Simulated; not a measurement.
## Sensitivity of the G0W0 gap of LaCuSeO (P4/nmm)

A base run on LaCuSeO (P4/nmm), then changed inputs.

Program: an electronic-structure code. Level of theory: G0W0 on r2SCAN, plane waves, PAW; PAW set soft_1. Results are calculated unless marked as measured.

In doubt: one-shot GW on d or f shells is unsure, so the values of those runs are not to be relied on.

## Step 1: Set-up

It takes space group P4/nmm (No. 129, tetragonal). The conventional cell has a = 4.067 Å, b = 4.067 Å, c = 8.797 Å, α = 90.00°, β = 90.00°, γ = 90.00°. Nearest to La lie 4 O at 2.38 Å and 4 Se at 3.33 Å. Nearest to Cu lie 4 Se at 2.52 Å. Se has 4 Cu at 2.52 Å and 4 La at 3.33 Å nearest. Nearest to O lie 4 La at 2.38 Å. Farther neighbours and most contacts between anions are not listed.

The cell and positions come from the Crystallography Open Database and are kept as given unless a step says otherwise. Spin-orbit coupling is left out unless a step names it.

## Step 2: The base run: 4×4×2 mesh, 153 empty bands, screening to 60 eV, PAW set soft_1 files

G0W0 replaces the xc potential by the self-energy, built once from these orbitals. Only a window of levels is corrected, while the sums run over the empty bands that the input names. This step takes PAW set soft_1 files.

input.yaml reads:

```yaml
crystal:
  lattice:
    - [4.06712, 0.0, 0.0]
    - [0.0, 4.06712, 0.0]
    - [0.0, 0.0, 8.7975]
  atoms:
    - { symbol: La, position: [0.5, 0.0, 0.1398] }
    - { symbol: La, position: [0.0, 0.5, 0.8602] }
    - { symbol: Cu, position: [0.5, 0.5, 0.5] }
    - { symbol: Cu, position: [0.0, 0.0, 0.5] }
    - { symbol: Se, position: [0.5, 0.0, 0.6698] }
    - { symbol: Se, position: [0.0, 0.5, 0.3302] }
    - { symbol: O, position: [0.5, 0.5, 0.0] }
    - { symbol: O, position: [0.0, 0.0, 0.0] }
kpoints:
  mp_grid: { grid: [4, 4, 2] }
hamiltonian:
  xc: r2scan
  pseudopotentials: { kind: paw, paw: { folder: soft_1 } }
scf:
  occupations: { method: fixed }
gw:
  n_empty_bands: 153
  ecut_chi: 60
  qp_bands: [v2, c2]
  qp_kpoints: band_edges
  screening: { model: contour_deformation }
```

Command:

```bash
dft run input.yaml --threads 2 --pin off --max-ram 92160MiB --backend cuda --events-out ev --progress --plain --runs-dir out --devices 1 --max-vram 13GiB
```

Numbers of over 12 decimals in the logs are rounded to 6 here.

The program printed:

```text
GPUs: using 1 of 1 available (devices: 1).
Engine: dft, x86_64-unknown-linux-gnu
Pseudopotentials: kind: paw
Pseudopotential: La, paw, valence charge 11, recommended cutoff 500 eV (meta_gga), soft_1/La.paw
Pseudopotential: Cu, paw, valence charge 19, recommended cutoff 500 eV (meta_gga), soft_1/Cu.paw
Pseudopotential: Se, paw, valence charge 16, recommended cutoff 500 eV (meta_gga), soft_1/Se.paw
Pseudopotential: O, paw, valence charge 6, recommended cutoff 500 eV (meta_gga), soft_1/O.paw
Functional definition: r2SCAN
  parameter k0 = 0.174
  parameter k1 = 0.065
  parameter a1 = 4.9479
  exchange = r2scan_x(k0 = k0, k1 = k1, a1 = a1)
  correlation = r2scan_c
device memory: the entry about to start is reckoned to put 2.4 GiB on a device that reports 48.4 GiB free (of which the cap on the GPU budget leaves the run 13.0 GiB)
GPU FFT provider: cuFFT
GPU libraries: cuBLAS 13.8.2, cuFFT 12.4.0, cuSOLVER 12.3.4
Crystal: 8 atoms, lattice volume = 145.524 Å³
Basis set: ecut = 500 eV, 3729 PW (Γ), exchange–correlation on 120×120×288 points (64 copies of the dense FFT grid, shifted against one another)
Bands: 63, of which v1, the nominal top of the filled ones, is band 52 counted from 1 (51 counted from 0)
Symmetry: 16 space group operations
Space group: P4/nmm (ITA 129), of the structure as read, at distance tolerance 5.3e-5 Å
k-points: 12 of 32
Non-local potential: La, projectors of the file, l = 0: 3, l = 1: 2, l = 2: 2, l = 3: 3
Non-local potential: Cu, projectors of the file, l = 0: 3, l = 1: 2, l = 2: 3, l = 3: 1
Non-local potential: Se, projectors of the file, l = 0: 2, l = 1: 2, l = 2: 3, l = 3: 1
Non-local potential: O, projectors of the file, l = 0: 2, l = 1: 2, l = 2: 1
PAW form: soft (Blöchl's): semilocal exchange-correlation on the pseudo side does not see the compensation charge
PAW frozen core: La, regenerated for the run's functional (the file was generated under x = pbe(κ = 0.804, μ = 0.219515), c = pbe(β = 0.066725))
PAW frozen core: Cu, regenerated for the run's functional (the file was generated under x = pbe(κ = 0.804, μ = 0.219515), c = pbe(β = 0.066725))
PAW frozen core: Se, regenerated for the run's functional (the file was generated under x = pbe(κ = 0.804, μ = 0.219515), c = pbe(β = 0.066725))
PAW frozen core: O, regenerated for the run's functional (the file was generated under x = pbe(κ = 0.804, μ = 0.219515), c = pbe(β = 0.066725))
PAW one-centre angular grid: La, 974 points (default); XC on 160 Gauss nodes
PAW one-centre angular grid: Cu, 590 points (default); XC on 160 Gauss nodes
PAW one-centre angular grid: Se, 590 points (default); XC on 160 Gauss nodes
PAW one-centre angular grid: O, 302 points (default); XC on 160 Gauss nodes
[...]
E_kinetic    = 1456.067500
  E_local      = -20632.092655  (includes V_loc(G=0)·N_el)
  E_nonlocal   = 1385.673833
  E_hartree    = 9603.040970
  E_xc         = -700.828201
  E_vxc        = -897.604656  (∫ρ·V_xc dr)
  E_paw        = -19168.943471  (= ΣΔE_a)
  E_vpaw       = -2234.491693  (= ΣTr[D̂ρ^β])
  E_aug_tail   = 0.001355  (compensation charges beyond the density's cutoff)
  E_vtau       = 49.722313  (kinetic-family band-sum trace: ∫τ·v_τ [+ j·A + Jᵃ·Aᵃ] dr)
  E_ewald      = -9837.101271
  E_core_change = -4.059170  (= ΣΔE_core)
  E_smearing   = -0.000000  (= −TS)
  E_closure    = 0.000000  (closes the sum)
  Σ components = -37898.241108   (vs F -37898.241108, Δ=0.00e0)
--- Band table (eV; the first three rows and the last of 12) ---
  k-point 0: bands = [... 48 lower, 10.3046, 11.0790, 11.6088, 11.6088, 13.4986, 13.6478, 14.0498, 14.1650, ... 7 higher]
  k-point 1: bands = [... 48 lower, 10.3046, 10.6447, 11.5049, 11.5049, 13.5944, 13.9681, 14.1311, 14.1753, ... 7 higher]
  k-point 2: bands = [... 48 lower, 10.5616, 10.8674, 10.9502, 11.3855, 14.0500, 14.0553, 14.5997, 14.8464, ... 7 higher]
  k-point 11: bands = [... 48 lower, 9.7705, 9.7705, 10.4375, 10.4375, 14.5204, 14.5204, 14.8694, 14.8694, ... 7 higher]
--- G₀W₀: contour deformation, 7 samples at zero and on the imaginary axis and 1 off it, 32 q-points, 153 empty bands' worth ---
  eigenvalues of the whole cell's RPA ε∞ on this k-mesh (on a slab, of 1 + 4πα/V) = 6.0159, 7.5928, 7.5928; static W/v taken at q = 0 is 0.140750
  bands read: the sum over 205 bands ends inside a degenerate multiplet in 6 slots, whose members it reads at an even weight; the widest, k=4: bands 205 to 206 (counted from 1) at 1/2 each
  gw.qp_kpoints: band_edges: 12 of 12 stored k-points solved, in 2 passes; an edge of the gap read off the rows below is read off those points alone
  `?` marks the rows in doubt; gw_qp.tsv's column doubts and the gw_qp event give each row's grounds
    ik  band        ε_KS         Σx   Σc(E_QP)       V_xc       Z   E_QP_lin       E_QP  E_QP is
     0    51     11.6088   -32.4169     4.5826   -27.7032  0.7396    11.4774    11.4777  root
     0    52     11.6088   -32.4169     4.5826   -27.7032  0.7396    11.4774    11.4777  root
     0    53     13.4986   -12.7987    -4.1835   -18.1643  0.7807    14.7054    14.6807  root
     0    54     13.6478    -9.0479    -3.8885   -13.4744  0.8015    14.1897    14.1858  root
     1    51     11.5049   -32.6501     4.6258   -27.8746  0.7366    11.3548    11.3552  root
     1    52     11.5049   -32.6501     4.6258   -27.8746  0.7366    11.3548    11.3552  root
     1    53     13.5944   -10.0253    -4.9373   -16.3388  0.7842    15.0110    14.9707  root
     1    54     13.9681   -14.6991    -4.9870   -21.4659  0.7648    15.8406    15.7479  root
[...]
9    53     14.3581   -13.8731    -5.3012   -20.9564  0.7630    16.2429    16.1402  root ?
     9    54     14.3581   -13.8731    -5.3012   -20.9564  0.7630    16.2429    16.1402  root ?
[...]
11    51     10.4375   -45.5078     8.0125   -37.1319  0.6716    10.0701    10.0741  root
    11    52     10.4375   -45.5078     8.0125   -37.1319  0.6716    10.0701    10.0741  root
    11    53     14.5204   -14.2397    -4.7190   -20.4065  0.7660    16.0211    15.9683  root
    11    54     14.5204   -14.2397    -4.7190   -20.4065  0.7660    16.0211    15.9683  root
[key lines of the parts left out:]
SCF converged after 12 iterations
Free energy (F): -37898.241108 eV
Fermi energy:    11.608830 eV
```

It took 28 s on 1 × NVIDIA H100 80GB HBM3 (shared by 6 runs) with 2 threads of AMD EPYC 7R13 (Zen 3), shared host; peak memory 1.5 GiB.

Numbers from this step:

- bands summed: 205
- RPA ε∞ on this mesh (eigenvalues): 6.016, 7.593, 7.593
- plane waves in the screening matrix: 159
- q-points in the mesh: 32
- G0W0 gap on the mesh: 2.708 eV
- k of the valence top: 0, 0, 0
- k of the conduction bottom: 0, 0, 0
- starting gap on the mesh: 1.890 eV
- Z at the valence top: 0.7396
- Z at the conduction bottom: 0.8015
- least direct G0W0 gap on the computed points: 2.708 eV

The gap on the mesh goes from 1.89 eV to 2.71 eV, a correction of +0.82 eV, though a band edge has moved to another state.

## Step 3: Variant: guard bands

Edit input.yaml of step 2 so:

```diff
@@ -22,4 +22,4 @@
 gw:
-  n_empty_bands: 153
-  ecut_chi: 60
+  n_empty_bands: 236
+  ecut_chi: 80
   qp_bands: [v2, c2]
@@ -27 +27,2 @@
   screening: { model: contour_deformation }
+  n_guard_bands: 12
```

The program printed:

```text
GPUs: using 1 of 1 available (devices: 1).
[...]
GPU FFT provider: cuFFT
GPU libraries: cuBLAS 13.8.2, cuFFT 12.4.0, cuSOLVER 12.3.4
Crystal: 8 atoms, lattice volume = 145.524 Å³
Basis set: ecut = 500 eV, 3729 PW (Γ), exchange–correlation on 120×120×288 points (64 copies of the dense FFT grid, shifted against one another)
Bands: 63, of which v1, the nominal top of the filled ones, is band 52 counted from 1 (51 counted from 0)
[... 1 set-up line as in the run before ...]
[...]
k-points: 12 of 32
[...]
GPU buffer pool allocated for 64800 grid points (all kernels)
[...]
SCF iter   1: F=—  HF=-37898.363892 eV  |F-HF|=—  |Δ(HF+E_count)|=         —  Δρ=4.88e-2  dr2=3.72e0  dr2_τ=6.30e-2  ethr=3.10e-3  ⟨swp⟩=5.1  Hψ=2365  notcnv=0  defer=47
[...]
SCF iter  12: F=-37898.241108 eV  HF=-37898.241108 eV  |F-HF|=1.99e-9  |Δ(HF+E_count)|=   1.73e-8  Δρ=1.97e-6  dr2=4.94e-9  dr2_τ=1.84e-10  ethr=6.75e-11  ⟨swp⟩=3.4  Hψ=1590  notcnv=0
SCF 1 converged in 12 iterations: F = -37898.241108 eV  dr2 = 4.94e-9
[...]
NSCF: frozen V_eff on 12 k-points
[...]
G₀W₀ screening: q 1/12
[... further progress lines ...]
SCF converged after 12 iterations
Free energy (F): -37898.241108 eV
[...]
Internal energy: -37898.241108 eV  (E = F + TS)
E sigma→0 (E₀):  -37898.241108 eV
Fermi energy:    11.608830 eV
[...]
--- Band table (eV; the first three rows and the last of 12) ---
  k-point 0: bands = [... 48 lower, 10.3046, 11.0790, 11.6088, 11.6088, 13.4986, 13.6478, 14.0498, 14.1650, ... 7 higher]
  k-point 1: bands = [... 48 lower, 10.3046, 10.6447, 11.5049, 11.5049, 13.5944, 13.9681, 14.1311, 14.1753, ... 7 higher]
  k-point 2: bands = [... 48 lower, 10.5616, 10.8674, 10.9502, 11.3855, 14.0500, 14.0553, 14.5997, 14.8464, ... 7 higher]
  k-point 11: bands = [... 48 lower, 9.7705, 9.7705, 10.4375, 10.4375, 14.5204, 14.5204, 14.8694, 14.8694, ... 7 higher]
[...]
0    51     11.6088   -32.4169     4.6166   -27.7032  0.7369    11.5116    11.5118  root
     0    52     11.6088   -32.4169     4.6166   -27.7032  0.7369    11.5116    11.5118  root
     0    53     13.4986   -12.7987    -4.2868   -18.1643  0.7795    14.5974    14.5774  root
     0    54     13.6478    -9.0479    -4.0234   -13.4744  0.8008    14.0530    14.0510  root
     1    51     11.5049   -32.6501     4.6676   -27.8746  0.7341    11.3968    11.3970  root
     1    52     11.5049   -32.6501     4.6676   -27.8746  0.7341    11.3968    11.3970  root
     1    53     13.5944   -10.0253    -5.0783   -16.3388  0.7831    14.8607    14.8297  root
     1    54     13.9681   -14.6991    -5.1053   -21.4659  0.7632    15.7016    15.6297  root
[...]
11    51     10.4375   -45.5078     8.2094   -37.1319  0.6693    10.2701    10.2709  root
    11    52     10.4375   -45.5078     8.2094   -37.1319  0.6693    10.2701    10.2709  root
    11    53     14.5204   -14.2397    -4.8286   -20.4065  0.7643    15.9021    15.8586  root
    11    54     14.5204   -14.2397    -4.8286   -20.4065  0.7643    15.9021    15.8586  root
```

Elapsed: 19 s, on 1 × NVIDIA H100 80GB HBM3 (shared by 6 runs) with 2 threads; peak memory 1.7 GiB; 27 s of CPU time.

The G0W0 gap on the mesh is 2.539 eV.

Against the base:

| setting | base | variant |
| --- | --- | --- |
| empty bands | 153 | 236 |
| screening cutoff (eV) | 60 | 80 |
| n guard bands | - | 12 |

| quantity | variant | base |
| --- | --- | --- |
| starting gap on the mesh | 1.890 | 1.890 |
| G0W0 gap on the mesh | 2.539 | 2.708 |
| least direct G0W0 gap on the computed points | 2.539 | 2.708 |
| Z at the valence top | 0.737 | 0.740 |
| Z at the conduction bottom | 0.801 | 0.802 |

## Step 4: Results

```
base        : 2.71 eV, 28 s
guard bands : 2.54 eV, 19 s
```

Guard bands: the gap moves by −0.17 eV. The variant differs from the base in empty bands, screening cutoff and n guard bands together, so the change can't be laid to one of them. All runs here use a coarse mesh and modest cutoffs; they test settings and are not final values. The 4×4×2 mesh is coarse for this cell (its supercell is 16 Å along the shortest edge). The RPA ε∞ on it, from the r2SCAN start, is 6.02 and 7.59; such meshes misread the long-range screening, most where the gap is narrow. Empty 4f levels lie among the conduction bands. Their place in the start is unsure; it enters the screening, and the edge itself where they lie low. The many-body steps are scalar-relativistic: spin-orbit coupling is not in them.

[Paths, hosts, dates, memory and timing lines, banners, echoed tables and standing remarks are left out of the program output.]

[Logs are printed without paths, hosts, clocks, repeated set-up lines and the standing remarks that a program may print on its own settings, such as how far it seeks lower states.]

[Runs of the session that timed out or met a known fault of the program may be left out.]

[Cells called generated may have been cut or substituted from an entry of the Crystallography Open Database or the Materials Project.]

[Hosts, paths, dates, database ids (printed as entryN), source tags and the programs' standing remarks are cut or masked in the printed files.]
